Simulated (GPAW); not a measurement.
# MgSe (F-43m): G0W0 with GPAW, start to end

How does a plane-wave GW calculation on MgSe (F-43m) run from the first input to the gap?

Calculated with GPAW 26.7.0; LDA and many-body steps on it, plane waves.

Report form: the programs' logs are mostly left out.

### 1. The starting structure

The structure is cubic, space group F-43m (No. 216). Conventional cell: a = 5.938 Å, b = 5.938 Å, c = 5.938 Å, α = 90.00°, β = 90.00°, γ = 90.00°. Mg has 4 Se at 2.57 Å nearest. Se has 4 Mg at 2.57 Å nearest. Farther neighbours and most contacts between anions are not listed.

As a file:

```cif
data_structure
_symmetry_space_group_name_H-M 'P 1'
_symmetry_Int_Tables_number 1
_cell_length_a 4.1987
_cell_length_b 4.1987
_cell_length_c 4.1987
_cell_angle_alpha 60.000
_cell_angle_beta 60.000
_cell_angle_gamma 60.000
_cell_volume 52.34
loop_
_atom_site_label
_atom_site_type_symbol
_atom_site_fract_x
_atom_site_fract_y
_atom_site_fract_z
_atom_site_occupancy
Mg1 Mg 0.00000 0.00000 0.00000 1
Se2 Se 0.25000 0.25000 0.25000 1
```

The cell and positions are those that the Materials Project relaxed with its own functionals (PBE, PBE+U or r2SCAN), kept fixed. This is not the form that MgSe usually takes at ambient conditions.

### 2. Ground state

This step: GPAW 26.7.0; DFT, LDA, plane waves, PAW.

The ground-state density comes first.

run.py reads:

```python
import json
import numpy as np
from gpaw.mpi import world
from ase import Atoms
from gpaw import GPAW, PW, FermiDirac

atoms = Atoms(['Mg', 'Se'],
    cell=[[0.0000000000, 2.9689276942, 2.9689276942],
      [2.9689276942, 0.0000000000, 2.9689276942],
      [2.9689276942, 2.9689276942, 0.0000000000]],
    scaled_positions=[[0.0000000000, 0.0000000000, 0.0000000000],
      [0.2500000000, 0.2500000000, 0.2500000000]],
    pbc=(True, True, True))
calc = GPAW(mode=PW(450),
    xc='LDA',
    kpts={'size': (8, 8, 8), 'gamma': True},
    occupations=FermiDirac(0.001),
    nbands=-7,
    convergence={'density': 1e-6, 'bands': -3},
    maxiter=100,
    txt='gs.txt')
atoms.calc = calc
res = {'energy': atoms.get_potential_energy()}
kpts = calc.get_ibz_k_points()
res['kpts'] = kpts
res['eigenvalues'] = [calc.get_eigenvalues(kpt=k) for k in range(len(kpts))]
res['n_electrons'] = calc.get_number_of_electrons()
calc.write('gs.gpw')

if world.rank == 0:
    with open('result.json', 'w') as f:
        json.dump(res, f, default=lambda x: x.tolist())
```

Started as:

```
$ mpirun -n 4 gpaw python run.py
```

Wall time 4.3 s (4 MPI ranks of Arm Neoverse V2, shared host); peak memory 0.6 GiB.

Numbers from this step:

* total energy: -8.500 eV
* gap: 2.412 eV
* k of the valence top: 0, 0, 0
* k of the conduction bottom: 0, 0, 0
* least direct gap: 2.412 eV

The gap is direct, at Γ.

### 3. Empty states on the mesh, 4×4×4 mesh, 479 bands

The sums over transitions need many empty states on a uniform mesh; this step solves for them.

run.py reads:

```python
import json
import numpy as np
from gpaw.mpi import world
from gpaw import GPAW

calc = GPAW('gs.gpw').fixed_density(kpts={'size': (4, 4, 4), 'gamma': True},
    parallel={'domain': 1, 'band': 1},
    txt='nscf.txt')
calc.diagonalize_full_hamiltonian(nbands=479)
calc.write('full.gpw', mode='all')
res = {}
kpts = calc.get_ibz_k_points()
res['kpts'] = kpts
res['eigenvalues'] = [calc.get_eigenvalues(kpt=k) for k in range(len(kpts))]
res['n_electrons'] = calc.get_number_of_electrons()

if world.rank == 0:
    with open('result.json', 'w') as f:
        json.dump(res, f, default=lambda x: x.tolist())
```

Started as:

```
$ mpirun -n 4 gpaw python run.py
```

Run time: 6.2 s. Hardware: 4 MPI ranks; peak memory 0.95 GiB.

Numbers from this step:

```
gap                                                           : 2.412 eV
k of the valence top                                          : 0, 0, 0
k of the conduction bottom                                    : 0, 0, 0
least direct gap                                              : 2.412 eV
k points computed                                             : 8
lowest point of the top converged band, above the valence top : 240.1260 eV
```

On this mesh the gap is 2.412 eV.

### 4. Screening and self-energy, 4×4×4 mesh, 218 bands, screening to 150 eV

Now the one-shot GW correction: screening in the RPA, then the self-energy of the levels asked for.

This step: G0W0 on LDA, plane waves, PAW.

run.py reads:

```python
import json
import numpy as np
from gpaw.mpi import world
from gpaw.response.g0w0 import G0W0

gw = G0W0('full.gpw',
    filename='gw',
    kpts=[0],
    bands=(6, 10),
    ecut=150,
    nbands=218,
    integrate_gamma='WS',
    ppa=True)
gw.calculate()
res = {mode: {k: v for k, v in r.items() if k != 'sigma_eskwn'}
       for mode, r in gw.all_results.items()}

if world.rank == 0:
    with open('result.json', 'w') as f:
        json.dump(res, f, default=lambda x: x.tolist())
```

Started as:

```
$ mpirun -n 4 gpaw python run.py
```

Elapsed: 39 s, on 4 MPI ranks; peak memory 1.2 GiB.

This step gave:

```yaml
g0w0_gap_on_the_points_computed: 4.010 eV
least_direct_g0w0_gap_on_the_computed_points: 4.010 eV
z_at_the_valence_top: 0.7888
z_at_the_conduction_bottom: 0.8190
starting_gap_on_the_mesh: 2.412 eV
k_of_the_valence_top: 0, 0, 0
k_of_the_conduction_bottom: 0, 0, 0
```

The gap on the mesh goes from 2.41 eV to 4.01 eV, a correction of +1.60 eV.

Limits: finite bands, cutoff and mesh; no spin-orbit coupling; coarse k mesh. v1 is the top filled band, c1 the lowest empty one. The levels before and after the correction (eV, zero at the valence-band top of each column):

|  | conduction bottom | valence top |
| --- | --- | --- |
| Kohn-Sham | 2.41 | 0.00 |
| G0W0 | 4.01 | 0.00 |

|  | level | energy (eV) |
| --- | --- | --- |
| Kohn-Sham | Γ v2-v1 | 0.000 |
| Kohn-Sham | Γ c1 | 2.412 |
| Kohn-Sham | Γ c2 | 7.016 |
| G0W0 | Γ v2-v1 | 0.000 |
| G0W0 | Γ c1 | 4.010 |
| G0W0 | Γ c2 | 8.646 |

### 5. Where the time went

Times are wall times on 4 MPI ranks of Arm Neoverse V2, shared host, good to a factor of about two.

| step | time | share | memory (GiB) |
| --- | --- | --- | --- |
| ground state | 4.3 s | 9 % | 0.6 |
| empty states on the mesh | 6.2 s | 13 % | 0.95 |
| screening and self-energy | 39 s | 79 % | 1.2 |

### 6. What came out

| Quantity | Value |
| --- | --- |
| LDA gap | 2.41 eV, direct |
| G0W0 gap on the mesh | 4.01 eV |
| GW settings | 4×4×4 mesh, 218 bands, screening to 150 eV, Godby-Needs plasmon pole |
| known limits | not at the basis limit; no spin-orbit coupling; coarse k mesh |

G0W0 moves the gap on the mesh from 2.41 eV to 4.01 eV (+1.60 eV), with Z of 0.79 and 0.82 at the edges. Only 1 of the mesh's irreducible points was corrected, so a valley elsewhere could overtake. The dearest step here is «screening and self-energy». Bands and cutoff are finite, so the gap is not at the basis limit. The miss can reach some tenths of an eV and take either sign; the mesh is an error of its own. These stock PAW sets were not made for GW; the filled d or f shell of Se lies in the frozen core, which bears on start and correction. In the G0W0 run levels were corrected at 1 k point alone, so a gap called «on the mesh» is the least over those, and an edge elsewhere would be missed. The 4×4×4 mesh is coarse for this cell, which bears on the long-range parts of exchange and screening. The many-body steps are scalar-relativistic: spin-orbit coupling is not in them.

[Paths, hosts, dates, memory and timing lines, banners, echoed tables and standing remarks are left out of the program output.]

[Logs are printed without paths, hosts, clocks, repeated set-up lines and the standing remarks that a program may print on its own settings, such as how far it seeks lower states.]

[Runs of the session that timed out or met a known fault of the program may be left out.]

[Hosts, paths, dates, database ids (printed as entryN), source tags and the programs' standing remarks are cut or masked in the printed files.]
